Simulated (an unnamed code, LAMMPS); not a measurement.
**A ladder of settings on amorphous Hg33S25Se8 (66 atoms)**

Aim: see how far forces, energy and pressure of amorphous Hg33S25Se8 (66 atoms) move when the settings change, and what each change costs. A setting counts as converged where the r.m.s. difference of forces stays under 1 % of the r.m.s. force.

Main program and level: unnamed code; Kohn-Sham DFT, PBE, PAW (set soft_2, large core), plane waves.

This is a report of a sequence of runs, with most program output left out.

**1. Set-up**

The cell holds 66 atoms: 33 Hg, 25 S and 8 Se. Cell: a = 12.034 Å, b = 12.034 Å, c = 12.034 Å, α = 90.0°, β = 90.0°, γ = 90.0°. 66 atoms (33 Hg, 25 S, 8 Se) placed at random at 7.67 g/cm³, melted at 2500 K for 10 ps at fixed volume with the Stillinger-Weber II-VI potential (Zhou et al., Phys. Rev. B 88, 085309 (2013)). Quenched from 2500 K to 500 K at 30 K/ps and fixed volume, held 5 ps, then minimised at fixed cell.

Limits known from the start: The quench rate of 30 K/ps is orders of magnitude faster than experiment, which tends to freeze in extra defects. The network of bonds at the start is that of the classical potential that made the cell, and needn't be the one that DFT or experiment would give. Sampling is at Γ alone, for a cell whose shortest periodic width is 12 Å. Spin–orbit coupling is left out, which matters for the levels of the heavy elements.

**2. The classical run that made the cell**

A classical potential makes the cell, at a small fraction of what the same run would cost in DFT.

This step: classical MD, Stillinger-Weber II-VI potential (Zhou et al., Phys. Rev. B 88, 085309 (2013)) (LAMMPS 22 Jul 2025 - Update 4).

in.lmp

```
# melt-quench of Hg33S25Se8
units metal
atom_style atomic
boundary p p p
region box block 0 12.0340 0 12.0340 0 12.0340
create_box 3 box
mass 1 200.5920   # Hg
mass 2 32.0600   # S
mass 3 78.9710   # Se
create_atoms 1 random 33 699039 NULL overlap 2.14 maxtry 2000
create_atoms 2 random 25 699046 NULL overlap 2.14 maxtry 2000
create_atoms 3 random 8 699053 NULL overlap 2.14 maxtry 2000
pair_style sw
pair_coeff * * CdTeZnSeHgS0.sw Hg S Se
neigh_modify delay 0 every 1 check yes
thermo_style custom step time temp pe press density
thermo_modify norm yes
timestep 0.001
thermo 100
min_style cg
minimize 1e-4 1e-4 200 2000
reset_timestep 0
velocity all create 2500 699040 mom yes dist gaussian
fix lim all nve/limit 0.05
fix lan all langevin 2500 2500 0.1 699041 zero yes
thermo 500
run 1000 post no
unfix lim
unfix lan
thermo 1666
fix md all nvt temp 2500 2500 0.1
run 10000 post no
unfix md
thermo 6666
fix md all nvt temp 2500 500 0.1
run 66667 post no
unfix md
thermo 2500
fix md all nvt temp 500 500 0.1
run 5000 post no
unfix md
thermo 100
min_style cg
minimize 0 1e-3 2000 20000
write_dump all custom glass.dump id type xs ys zs modify sort id
```

Command:

```
> lmp -in in.lmp -log none -nocite
```

**3. Plane-wave single point**

The first run fixes the reference, at a cutoff of 420 eV.

input.yaml

```yaml
crystal:
  lattice:
    - [12.034, 0.0, 0.0]
    - [0.0, 12.034, 0.0]
    - [0.0, 0.0, 12.034]
  atoms:
    - { symbol: Hg, position: [0.09697, 0.20686, 0.03957] }
    - { symbol: Hg, position: [0.8669, 0.494, 0.42211] }
    - { symbol: Hg, position: [0.68703, 0.30735, 0.67399] }
    - { symbol: Hg, position: [0.19578, 0.62298, 0.55276] }
    - { symbol: Hg, position: [0.46753, 0.7928, 0.44689] }
    - { symbol: Hg, position: [0.30713, 0.30294, 0.65988] }
    - { symbol: Hg, position: [0.60076, 0.99137, 0.071] }
    - { symbol: Hg, position: [0.0926, 0.06177, 0.69265] }
[... 54 atom lines left out ...]
    - { symbol: Se, position: [0.09501, 0.85266, 0.60107] }
    - { symbol: Se, position: [0.9352, 0.48374, 0.91425] }
    - { symbol: Se, position: [0.4534, 0.84923, 0.6653] }
    - { symbol: Se, position: [0.25509, 0.11614, 0.84166] }
kpoints:
  mp_grid: { grid: [1, 1, 1] }
hamiltonian:
  xc: pbe
  pseudopotentials: { kind: paw, core: large }
scf:
  occupations: { method: gaussian, width: 0.025 }
output:
  forces: true
  stress: true
  populations: intrinsic
  dos:
    method: { smearing: { sigma: 0.15 } }
    de: 0.1
    projected: { site_lists: { Hg: [Hg], S: [S], Se: [Se] } }
  eigenvalues: true
  write_density: true
  write_potential: true
  volumetric_format: npy
```

Command:

```
> dft run input.yaml --threads 4 --pin off --max-ram 8192MiB --backend cpu --events-out ev --progress --plain --runs-dir out
```

It took 22 s on 4 threads of Intel Xeon Platinum 8488C (Sapphire Rapids), shared host; peak memory 2.2 GiB.

The program notes that potentials were chosen by core size.

The run gave:

```yaml
free_energy: -406454.2394 eV
free_energy_per_atom: -6158.3976 eV/atom
scf_cycles: 15
pressure: 0.1203 GPa
r_m_s_force_component: 0.346 eV/Å
longest_force: 1.265 eV/Å
fermi_energy: 6.714 eV
levels_partly_filled_by_over_2_per_cent: 2
```

The r.m.s. force component of 0.35 eV/Å and the pressure of 0.12 GPa set the scale for the differences below.

**4. Functional RPBE**

This functional strengthens the gradient correction of exchange, which tends to weaken binding against PBE.

This step: Kohn-Sham DFT, RPBE, PAW (set soft_2, large core), plane waves (unnamed code).

input.yaml, the sections that differ from step 3:

```yaml
hamiltonian:
  xc: rpbe
  pseudopotentials: { kind: paw, core: large }
output:
  forces: true
  stress: true
  populations: true
  dos:
    method: { smearing: { sigma: 0.08 } }
    de: 0.1
    projected: { site_lists: { Hg: [Hg], S: [S], Se: [Se] } }
  eigenvalues: true
# crystal, kpoints, scf: as in step 3
```

Run time: 22 s. Hardware: 4 threads; peak memory 2.2 GiB.

Forces differ from the reference by 23 meV/Å r.m.s., 6.5 % of their size; the pressure by +2.1 GPa.

**5. Support functions high**

The cell is solved in localised support functions.

This step: Kohn-Sham DFT, PBE, PAW (set soft_2, large core), localised support functions (high) (unnamed code).

input.yaml, the sections that differ from step 4:

```yaml
hamiltonian:
  xc: pbe
  pseudopotentials: { kind: paw, core: large }
scf:
  occupations: { method: gaussian, width: 0.025 }
  eigensolver: { kind: { support_functions: { accuracy: high } } }
  max_iter: 150
output:
  forces: true
  stress: true
  populations: true
  dos:
    method: { smearing: { sigma: 0.1 } }
    de: 0.1
    projected: { site_lists: { Hg: [Hg], S: [S], Se: [Se] } }
# crystal, kpoints: as in step 4
```

The job ended after 2.7 s (4 threads; peak memory 0.52 GiB).

The run ended with an error.

The program's message: “Error: memory limit exceeded: the `scf loop` phase needs 12.17 GiB against the run's memory maximum of 8.00 GiB; largest carriers: support functions 8.88 GiB, kept support functions 1.50 GiB, density …”

The refusal is over memory: the job needs 12.17 GiB where 8.00 GiB were allowed.

**6. Support functions high**

After the refusal for memory the run is tried again with basis.xc_grid typed, in the hope of saving memory. Against the reference, the basis becomes support functions and the exchange-correlation grid changes.

input.yaml, as its differences from that of step 5:

```diff
@@ -24 +24,3 @@
     projected: { site_lists: { Hg: [Hg], S: [S], Se: [Se] } }
+basis:
+  xc_grid: 1
```

Run time: 2.7 s. Hardware: 4 threads; peak memory 0.51 GiB.

The run ended with an error.

The program's message: “Error: memory limit exceeded: the `scf loop` phase needs 12.13 GiB against the run's memory maximum of 8.00 GiB; largest carriers: support functions 8.88 GiB, kept support functions 1.50 GiB, density …”

The refusal is over memory: the job needs 12.13 GiB where 8.00 GiB were allowed.

**7. Functional revPBE**

This step: Kohn-Sham DFT, revPBE, PAW (set soft_2, large core), plane waves (unnamed code).

input.yaml, the sections that differ from step 6:

```yaml
hamiltonian:
  xc: revpbe
  pseudopotentials: { kind: paw, core: large }
scf:
  occupations: { method: gaussian, width: 0.025 }
output:
  forces: true
  stress: true
  populations: true
  dos:
    method: { smearing: { sigma: 0.08 } }
    de: 0.1
    projected: { site_lists: { Hg: [Hg], S: [S], Se: [Se] } }
  eigenvalues: true
# crystal, kpoints: as in step 6
# basis: removed
```

Run time: 22 s. Hardware: 4 threads; peak memory 2.2 GiB.

Forces differ from the reference by 16 meV/Å r.m.s., 4.6 % of their size; the pressure by +1.5 GPa.

**8. Support functions medium**

This step: Kohn-Sham DFT, PBE, PAW (set soft_2, large core), localised support functions (medium) (unnamed code).

input.yaml, the sections that differ from step 7:

```yaml
hamiltonian:
  xc: pbe
  pseudopotentials: { kind: paw, core: large }
scf:
  occupations: { method: gaussian, width: 0.025 }
  eigensolver: { kind: { support_functions: { accuracy: medium } } }
  max_iter: 150
output:
  forces: true
  stress: true
  populations: true
  dos:
    method: { smearing: { sigma: 0.15 } }
    de: 0.1
    projected: { site_lists: { Hg: [Hg], S: [S], Se: [Se] } }
# crystal, kpoints: as in step 7
```

It took 2.7 min on 4 threads; peak memory 3.1 GiB; 11 min of CPU time.

The program notes that the band table was not solved further than the SCF left it and it switched symmetry off.

Keys that differ from the reference: support_functions.accuracy = "medium" and scf.max_iter = 150.

Forces differ from the reference by 0.84 meV/Å r.m.s., 0.24 % of their size, well within a tolerance of 1 %; the energy by -1.4 meV/atom. It took 2.7 min and 22 cycles; the reference's time can't be set against it, since the two runs asked for unlike analyses.

**9. Another setting: basis.ecutwfc = "400 eV"**

Changed here: basis.ecutwfc = "400 eV".

This step: Kohn-Sham DFT, PBE, PAW (set soft_2, large core), plane waves (unnamed code).

input.yaml, the sections that differ from step 8:

```yaml
scf:
  occupations: { method: gaussian, width: 0.025 }
output:
  forces: true
  stress: true
  populations: intrinsic
  dos:
    method: { smearing: { sigma: 0.1 } }
    de: 0.1
    projected: { site_lists: { Hg: [Hg], S: [S], Se: [Se] } }
  eigenvalues: true
basis:
  ecutwfc: "400 eV"
# crystal, kpoints, hamiltonian: as in step 8
```

The job ended after 18 s (4 threads; peak memory 2.1 GiB).

The program notes that the cutoff lies under the one recommended for these potentials.

Forces differ from the reference by 0.11 meV/Å r.m.s., 0.033 % of their size, well within a tolerance of 1 %; the energy by +0.37 meV/atom.

Runs without a result: support functions high (refused); support functions high (refused).

**10. The ladder side by side**

Each row is set against the plane-wave reference (Kohn-Sham DFT, PBE, PAW (set soft_2, large core), plane waves; r.m.s. force component 0.346 eV/Å). Energies are set beside the reference only for runs with its functional, potentials and electron count. Times are for 4 threads of Intel Xeon Platinum 8488C (Sapphire Rapids), shared host. The reference's time includes grids, which some other runs skip.

| run | Δ force, r.m.s. (meV/Å) | share of r.m.s. force (%) | Δ energy (meV/atom) | Δ pressure (GPa) | cycles | time | host memory (GiB) |
| --- | --- | --- | --- | --- | --- | --- | --- |
| reference | - | - | - | - | 15 | 22 s | 2.2 |
| functional RPBE | 22.5 | 6.51 | - | 2.07 | 16 | 22 s | 2.2 |
| functional revPBE | 15.9 | 4.59 | - | 1.51 | 16 | 22 s | 2.2 |
| support functions medium | 0.838 | 0.242 | -1.39 | 0.0115 | 22 | 2.7 min | 3.1 |
| basis.ecutwfc = "400 eV" | 0.113 | 0.0326 | 0.366 | 0.0025 | 15 | 18 s | 2.1 |

**11. The reference in detail**

The comparisons rest on this run, so its electronic structure is set out here.

Length of the force by element:

| element | coordination | atoms | mean length of the force (eV/Å) | spread | least | most |
| --- | --- | --- | --- | --- | --- | --- |
| Hg | all | 33 | 0.518 | 0.225 | 0.130 | 1.06 |
| S | all | 25 | 0.614 | 0.216 | 0.260 | 1.26 |
| Se | all | 8 | 0.555 | 0.127 | 0.380 | 0.748 |

Intrinsic-atomic-orbital charges by element:

| element | coordination | atoms | mean charge (e) | spread | least | most |
| --- | --- | --- | --- | --- | --- | --- |
| Hg | all | 33 | 0.892 | 0.116 | 0.549 | 1.05 |
| S | all | 25 | -0.881 | 0.132 | -1.11 | -0.527 |
| Se | all | 8 | -0.926 | 0.0702 | -1.02 | -0.778 |

States in the cell by windows of 1 eV, zero at the Fermi level; the larger projections on atomic orbitals stand beside the total:

| from (eV) | to (eV) | total | Hg d | S p | Hg s | Se p | S s |
| --- | --- | --- | --- | --- | --- | --- | --- |
| -14 | -13 | 15.4 | 0.6 | 0.0 | 1.7 | 0.0 | 5.5 |
| -13 | -12 | 38.9 | 2.0 | 0.4 | 2.1 | 0.1 | 27.7 |
| -12 | -11 | 11.8 | 0.6 | 0.2 | 0.3 | 0.0 | 10.4 |
| -11 | -8 | 0.0 | 0.0 | 0.0 | 0.0 | 0.0 | 0.0 |
| -8 | -7 | 58.3 | 48.6 | 5.3 | 1.8 | 2.4 | 0.1 |
| -7 | -6 | 257.8 | 240.7 | 9.1 | 3.1 | 2.8 | 1.3 |
| -6 | -5 | 26.3 | 16.4 | 3.3 | 4.2 | 1.4 | 0.7 |
| -5 | -4 | 39.2 | 7.4 | 12.3 | 12.6 | 4.6 | 1.4 |
| -4 | -3 | 22.9 | 2.5 | 11.3 | 4.3 | 3.6 | 0.5 |
| -3 | -2 | 42.4 | 3.8 | 25.8 | 2.1 | 8.6 | 0.5 |
| -2 | -1 | 50.0 | 4.3 | 31.0 | 2.0 | 10.5 | 0.4 |
| -1 | 0 | 30.3 | 1.5 | 19.9 | 2.8 | 4.4 | 0.3 |
| 0 | 1 | 27.8 | 0.6 | 13.3 | 8.3 | 3.0 | 0.3 |
| 1 | 2 | 23.9 | 0.3 | 7.4 | 10.1 | 2.9 | 0.3 |
| 2 | 3 | 16.1 | 0.1 | 4.7 | 6.7 | 1.7 | 0.2 |
| 3 | 4 | 20.5 | 0.1 | 1.0 | 0.9 | 0.3 | 0.0 |
| 4 | 5 | 30.1 | 0.1 | 1.1 | 0.7 | 0.4 | 0.0 |

The levels nearest the highest filled one (over half full), pooled over k-points and spins:

| level less the highest filled one (eV) | occupation |
| --- | --- |
| -0.373 | 2 |
| -0.237 | 2 |
| -0.191 | 2 |
| -0.145 | 2 |
| -0.0553 | 2 |
| 0 | 1.62 |
| 0.0311 | 0.379 |
| 0.108 | 0 |
| 0.161 | 0 |
| 0.239 | 0 |
| 0.311 | 0 |
| 0.349 | 0 |

Electrostatic potential energy in the ac plane at fractional y = 0.059, with atoms of Hg and S and Se within 0.2 Å of it. With pseudopotentials it is smooth inside the atoms' cores, unlike the true potential.

Ten even steps from '0' (-45 eV) to '9' (11 eV), each cell a mean:
```
9999999988899999999988999999999999
9999999988999999999864579999889999
9999999766899999999623248985335899
9999998522689998899732258851001589
9999998755789743368876789850001589
9754578988998400027999999985335899
7200038999998400017999999999889999
7200027999999743368999999999999999
8521268999999998899999999999999999
9988899999999999999999999999999999
9999999999999999999987899999999999
9999999999999999998521258986446899
9999999999999999998200017873333799
9999999999999999998400038973224799
8899999999888999999865689998668999
8899999998422489999999999999999999
9998899985000059999999999999999999
9974347986100169999999999877899999
9830003898644689999999998533589999
9840004899999999999999998422489999
9985458999999877899888999866899999
9999999999998755788645799999999999
9999999877789877888645799999999999
9999999876789999999878899999999999
```
Columns run along a (12.0 Å; values clipped at the 3rd and 97th percentile), rows up along c (12.0 Å). Atoms in or near the plane, at fractional coordinates: Hg at (0.09, 0.69), Hg at (0.45, 0.74), Hg at (0.84, 0.83), Hg at (0.63, 0.46), Hg at (0.34, 0.29), S at (0.84, 0.46), Se at (0.12, 0.20).

(Part 1 of 2 ends here.)

[Logs are printed without paths, hosts, clocks, repeated set-up lines and the standing remarks that a program may print on its own settings, such as how far it seeks lower states.]

[Hosts, paths, dates, database ids (printed as entryN), source tags and the programs' standing remarks are cut or masked in the printed files.]
